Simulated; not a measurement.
# Charge state −1 of P_O in Al2O3 (R-3c), part 2 of 2

One charge state (−1) of a substitutional impurity in Al2O3 (R-3c), run in a cell of 80 host atoms with 1 O taken out and 1 P put in.

Plane-wave PAW DFT, PBEsol; relaxation and single points of a defect supercell at fixed charge in a uniform background.

So far: The starting structure; Relaxation, PBEsol.

## Step 3: Levels and charges at this geometry

Level of this step: plane-wave PAW DFT, PBEsol; single point of a charged defect supercell on the structure relaxed with PBEsol; PAW set soft_1.

Defect states can disperse in a cell of this size, so the energy is taken again at a 2×2×2 shifted mesh, on the relaxed structure. This run also reports how far each state near the gap is spread.

The sampling is now a 2×2×2 shifted mesh.

Input file qm1.point/input.yaml:

```yaml
crystal:
  checkpoint: "../qm1.relax.run"
  host: checkpoint
total_charge: -1
basis:
  ecutwfc: 420
  xc_grid: 2
hamiltonian:
  xc: pbesol
  pseudopotentials: { kind: paw, paw: { folder: soft_1 }, xc_functional: pbe }
kpoints:
  mp_grid: { grid: [2, 2, 2], shift: [0.5, 0.5, 0.5] }
scf:
  occupations: { method: fermi_dirac, width: 0.01 }
  max_iter: 100
output:
  forces: true
  eigenvalues: true
  charged_corrections:
    epsilon: [3.29, 3.29, 3.26]
    static_epsilon: [9.66, 9.66, 11.75]
    defect_position: [0.625, 0.277916, 0.472084]
  eigenstates: { localisation: true }
  populations: true
  band_densities: [{ bands: [v1, v1] }, { bands: [c1, c1] }]
  write_density: true
  write_potential: true
  volumetric_format: npy
  elf: true
checkpoint:
  read: "../qm1.relax.run"
  write: "../qm1.point.run"
  compress: false
  write_wavefunctions: false
  write_every: 100000
```

Run with:

```
$ dft run input.yaml --threads 4 --pin off --max-ram 7536MiB --backend cpu --events-out ev --progress --plain --runs-dir out
```

Numbers of over 12 decimals in the logs are rounded to 6 here.

The program printed:

```text
[...]
crystal.checkpoint: the structure is that of <dir>, a `relax` run, at its step 7: its result, under pbesol at a charge of -1 e; 80 atoms read, 0 with a starting moment; crystal.structure_sha256 for this input is
[...]
Crystal: 80 atoms, lattice volume = 684.717 Å³
Basis set: ecut = 420 eV, 13355 PW (Γ), exchange–correlation on 144×144×144 points (8 copies of the dense FFT grid, shifted against one another)
Bands: 272, of which v1, the nominal top of the filled ones, is band 192 counted from 1 (191 counted from 0)
Symmetry: 1 space group operations
[...]
k-points: 4 of 8 (time reversal used)
[...]
iter 1 solved again at ethr=2.71e-7 eV; its pass at ethr=3.10e-3 eV (dr2=1.04e-3 eV) is discarded
[...]
SCF iter   6: F=-43991.536319 eV  HF=-43991.536319 eV  |F-HF|=4.63e-9  |Δ(HF+E_count)|=   2.68e-8  Δρ=1.44e-6  dr2=1.15e-8  ethr=2.60e-11  ⟨swp⟩=12.5  Hψ=8379  notcnv=0
SCF 1 converged in 6 iterations: F = -43991.536319 eV  dr2 = 1.15e-8
[...]
SCF converged after 6 iterations
Free energy (F): -43991.536319 eV
[...]
Internal energy: -43991.536319 eV  (E = F + TS)
E sigma→0 (E₀):  -43991.536319 eV
Fermi energy:    12.400480 eV
[...]
--- Forces (eV/Å), atoms counted from 1 ---
  atom   1  Al    -0.00020331     0.00013724     0.00367646
  atom   2  Al    -0.01068517     0.00384706    -0.01606413
  [... 13 atoms left out ...]
  atom  16  O      0.01154390     0.02088757     0.01172946
  [... 1 atom left out ...]
  atom  18  O     -0.00316685     0.00516491    -0.00142480
  [... 22 atoms left out ...]
  atom  41  Al     0.00269518     0.01058100     0.01674150
  [... 7 atoms left out ...]
  atom  49  P      0.00936528    -0.01551538    -0.00156737
  [... 3 atoms left out ...]
  atom  53  Al    -0.00373929     0.00330371    -0.00748299
  atom  54  Al    -0.00019751     0.00452148     0.00847671
  [... 2 atoms left out ...]
  atom  57  O     -0.00169402    -0.00544328     0.00345916
  atom  58  O     -0.00324352     0.00529002     0.00118749
  [... 21 atoms left out ...]
  atom  80  O     -0.02406830    -0.00022921    -0.01170660
  max |Σ_I F_I| component: 5.58e-6 eV/Å
[...]
F Makov-Payne    = n/a  (the rows are of the electrons' constant alone; dft place-levels tells what screens the charge)
[...]
--- Band table (eV) ---
[...]
[... further k-points left out ...]
--- Löwdin populations: 80 sites ---
  site symbol       q [e]
     0     Al      1.7509
     1     Al      1.9199
  [... 13 atoms left out ...]
    15      O      6.7873
  [... 1 atom left out ...]
    17      O      6.7872
  [... 22 atoms left out ...]
    40     Al      1.9199
  [... 7 atoms left out ...]
    48      P      5.5852
  [... 3 atoms left out ...]
    52     Al      1.8856
    53     Al      1.8856
  [... 2 atoms left out ...]
    56      O      6.7772
    57      O      6.7872
  [... 21 atoms left out ...]
    79      O      6.7873
  spilling = 0.008076 (of n_electrons = 384.000000)
--- Band densities, each state counted as filled ---
  window                                       electrons  max residual (eV)  cut levels
  bands: [v1, v1]                               2.000000             3.1e-9           0
  bands: [c1, c1]                               2.000000             5.3e-5           0
```

Wall time 1.8 min (4 threads of Arm Neoverse N1, shared host); peak memory 3.5 GiB; 7 min of CPU time.

Under PBEsol at a 2×2×2 shifted mesh the largest force component on this structure is 0.02 eV/Å.

From eigenstates.tsv, first k-point; energies on the run's zero. The participation number counts the atoms that a state is spread over, of 80; bands count from 0.

| spin | band | energy (eV) | occupation | participation | largest share on | share |
| --- | --- | --- | --- | --- | --- | --- |
| both | 186 | 7.503 | 2.00 | 44.9 | O39 | 0.04 |
| both | 187 | 7.524 | 2.00 | 23.4 | O58 | 0.11 |
| both | 188 | 7.595 | 2.00 | 19.0 | O16 | 0.14 |
| both | 189 | 9.601 | 2.00 | 5.4 | P49 | 0.39 |
| both | 190 | 10.092 | 2.00 | 4.9 | P49 | 0.42 |
| both | 191 | 10.692 | 2.00 | 3.7 | P49 | 0.51 |
| both | 192 | 14.104 | 0.00 | 78.1 | O38 | 0.02 |
| both | 193 | 15.525 | 0.00 | 77.0 | O38 | 0.02 |
| both | 194 | 16.162 | 0.00 | 25.9 | P49 | 0.11 |
| both | 195 | 16.261 | 0.00 | 30.7 | P49 | 0.10 |
| both | 196 | 16.359 | 0.00 | 52.1 | P49 | 0.06 |

Under PBEsol at the first k-point of a 2×2×2 shifted mesh, the highest filled state is spread over 4 of 80 atoms, and the lowest empty one, 3.41 eV above it, is spread over 78 of 80 atoms.

Löwdin populations of the atoms near the centre, and their excess over far atoms of the same element, which can also hold differences between inequivalent host sites (the log counts sites from 0):

| atom | distance from the centre (Å) | electrons | excess |
| --- | --- | --- | --- |
| P49 | 0.14 | 5.585 | - |
| Al53 | 2.07 | 1.886 | 0.134 |
| Al54 | 2.07 | 1.886 | 0.134 |
| Al2 | 2.15 | 1.920 | 0.168 |
| Al41 | 2.15 | 1.920 | 0.168 |
| O16 | 2.63 | 6.787 | 0.008 |
| O80 | 2.64 | 6.787 | 0.008 |
| O18 | 2.75 | 6.787 | 0.007 |

Smooth density of the highest filled band in the bc plane at fractional x = 0.625, through the centre, with atoms of Al and P and O within 0.45 Å of it.

Ten steps, logarithmic in the rise over the least value, from '_' (0.00 Å⁻³) to '@' (0.36 Å⁻³), each cell a mean:
```
______________....________________________________________
________________....______________________________________
__________________________________________________________
__________________________________________________________
__________________________________________________________
__________________________________________________________
________....____....______________________________________
______..::------..::::..__________________________________
____..__::++****++--....__________________________________
__..----::==##%%%%**==..__________________________________
__..==++**==++%%@@@@##++::________________________________
____--**%%%%****@@@@@@##==::______________________________
__....++##@@@@%%++%%@@%%**--______________....::..________
__::..::++%%@@@@%%==**##**==..__..____________....________
__..::..::++##%%@@##====++==::__..________________________
______..__::==**####++::..::..____________________________
____________..--==++==--..________________________________
________________....::::..________________________________
__________________________________________________________
____________________..____________________________________
__________________________________________________________
__________________________________________________________
__________________________________________________________
______________....________________________________________
```
Columns run along b (10.3 Å), rows up along c (10.3 Å). Atoms in or near the plane, at fractional coordinates: Al at (0.07, 0.08), Al at (0.18, 0.18), P at (0.29, 0.46), O at (0.28, 0.97), Al at (0.57, 0.07), Al at (0.68, 0.18), O at (0.78, 0.47), Al at (0.57, 0.57), Al at (0.67, 0.68), O at (0.78, 0.97).

Smooth density of the lowest empty band in the bc plane at fractional x = 0.625, through the centre, with atoms of Al and P and O within 0.45 Å of it.

Ten steps, logarithmic in the rise over the least value, from '0' (0.01 × 1e-2 Å⁻³) to '9' (3.69 × 1e-2 Å⁻³), each cell a mean:
```
22344358983233223454269952333
11124425885133112245436862233
21113442232234312124432331233
33223444322344432124444322344
44444554333444444444544333444
33444554222344334445543223443
32334444222234333444443111343
32222223212134443444443211244
43201122211135554444444421244
43211233222345555543334443345
43222455422345654442243244455
43223455442134554443488623444
22222344233112344444279962333
12112233334300112234337872232
22112212344410111123332331343
32223432013310123333443223444
44445554200000134555543334444
33455555311111134555543123444
33455455321233334555443121344
43345444421245544455444222134
44445544431245555554445421234
44444333443345555543334543345
44443144233345554442233344445
44444268742344444443378523444
```
Columns run along b (10.3 Å), rows up along c (10.3 Å). Atoms in or near the plane, at fractional coordinates: Al at (0.07, 0.08), Al at (0.18, 0.18), P at (0.29, 0.46), O at (0.28, 0.97), Al at (0.57, 0.07), Al at (0.68, 0.18), O at (0.78, 0.47), Al at (0.57, 0.57), Al at (0.67, 0.68), O at (0.78, 0.97).

ELF in the bc plane at fractional x = 0.625, through the centre, with atoms of Al and P and O within 0.45 Å of it. It is the smooth field of the valence electrons, not physical close to the nuclei.

Ten even steps from '0' (0.01) to '9' (0.91), each cell a mean:
```
78731686477302688513884585114
68862158788511588841378787302
36774013677510257762025787400
02454100123210024663000233200
01122112210000001232111100000
01110025763100001110135531000
00121016887410101210048875200
11111102688631111110016887421
11113554335652122111111466531
00135899731232000113564123321
00058999984101000026898610011
54149984588411342027987861013
88526993016731477513884585115
78742697204751268741378787214
47762157756872136762025787301
13564113567863013553000233100
01233101123431001232111100000
01110013321000001110135642000
01221005775200001210038875200
11111002787531111110015887521
12111111367652121111111477641
00012465213432000112564223431
00004789741011000025888620011
54104887784001442017987862013
```
Columns run along b (10.3 Å), rows up along c (10.3 Å). Atoms in or near the plane, at fractional coordinates: Al at (0.07, 0.08), Al at (0.18, 0.18), P at (0.29, 0.46), O at (0.28, 0.97), Al at (0.57, 0.07), Al at (0.68, 0.18), O at (0.78, 0.47), Al at (0.57, 0.57), Al at (0.67, 0.68), O at (0.78, 0.97).

From the caveats of place-levels on the PBEsol run of this state at a 2×2×2 shifted mesh, each cut to its opening words:

- charge −1: its displacements don't fall off away from the defect: farther atoms stand 0.019 Å off the host's places

## Step 4: Results

```yaml
charge: −1
total_moment: none, the run has no spin polarisation
energy_gained_in_the_first_finished_relaxation_of_this_state_as_set_up: 6.32 eV, from the randomly displaced start
largest_displacement_from_the_ideal_sites: 0.29 Å
neighbours_of_p49: Al 2.09, Al 2.09, Al 2.17, Al 2.17, O 2.75, O 2.75, O 2.79, O 2.79, O 2.79, O 2.79 Å
correction_by_place_levels_image_charge_and_alignment_pbesol: 0.08 eV
move_of_p49_off_its_site: 0.13 Å
highest_filled_state_at_the_first_k_point: spread over 4 of 80 atoms
lowest_empty_state_at_the_first_k_point: 3.41 eV above it, spread over 78 of 80 atoms
```

At charge −1 the cell relaxes by 6.32 eV from its start (a figure that depends in part on that start) in its first finished relaxation; after the last one (PBEsol) atoms stand up to 0.29 Å from the ideal sites; at the first k-point the highest filled state is spread over 4 of 80 atoms and the lowest empty one lies 3.41 eV above it. place-levels (PBEsol) holds charge −1 at 0 μB, and puts (0/−1) at 3.28 eV above the valence top, with a gap of 6.04 eV. The energy fell by 6.322 eV from the randomly displaced start; against the sites as typed, Al41 ends farthest off, by 0.29 Å, once the mean shift is taken out. Against a neutral run at the same places, place-levels reads the difference in charge as narrow (0.92 Å where it is widest against the cell, wide from 1.36 Å); the carrier so read can be that of either run. Keep in mind: PBEsol makes the gap too small and tends to spread out bound carriers.

[Logs are printed without paths, hosts, clocks, repeated set-up lines and the standing remarks that a program may print on its own settings, such as how far it seeks lower states.]

[Hosts, paths, dates, database ids (printed as entryN), source tags and the programs' standing remarks are cut or masked in the printed files.]

[A defect's name tells the site on which it was built; relaxed atoms can leave that site.]

[For some hosts the program warned that the k-mesh of the response run may be too coarse for force constants and the static dielectric constant; such warnings are not shown here.]
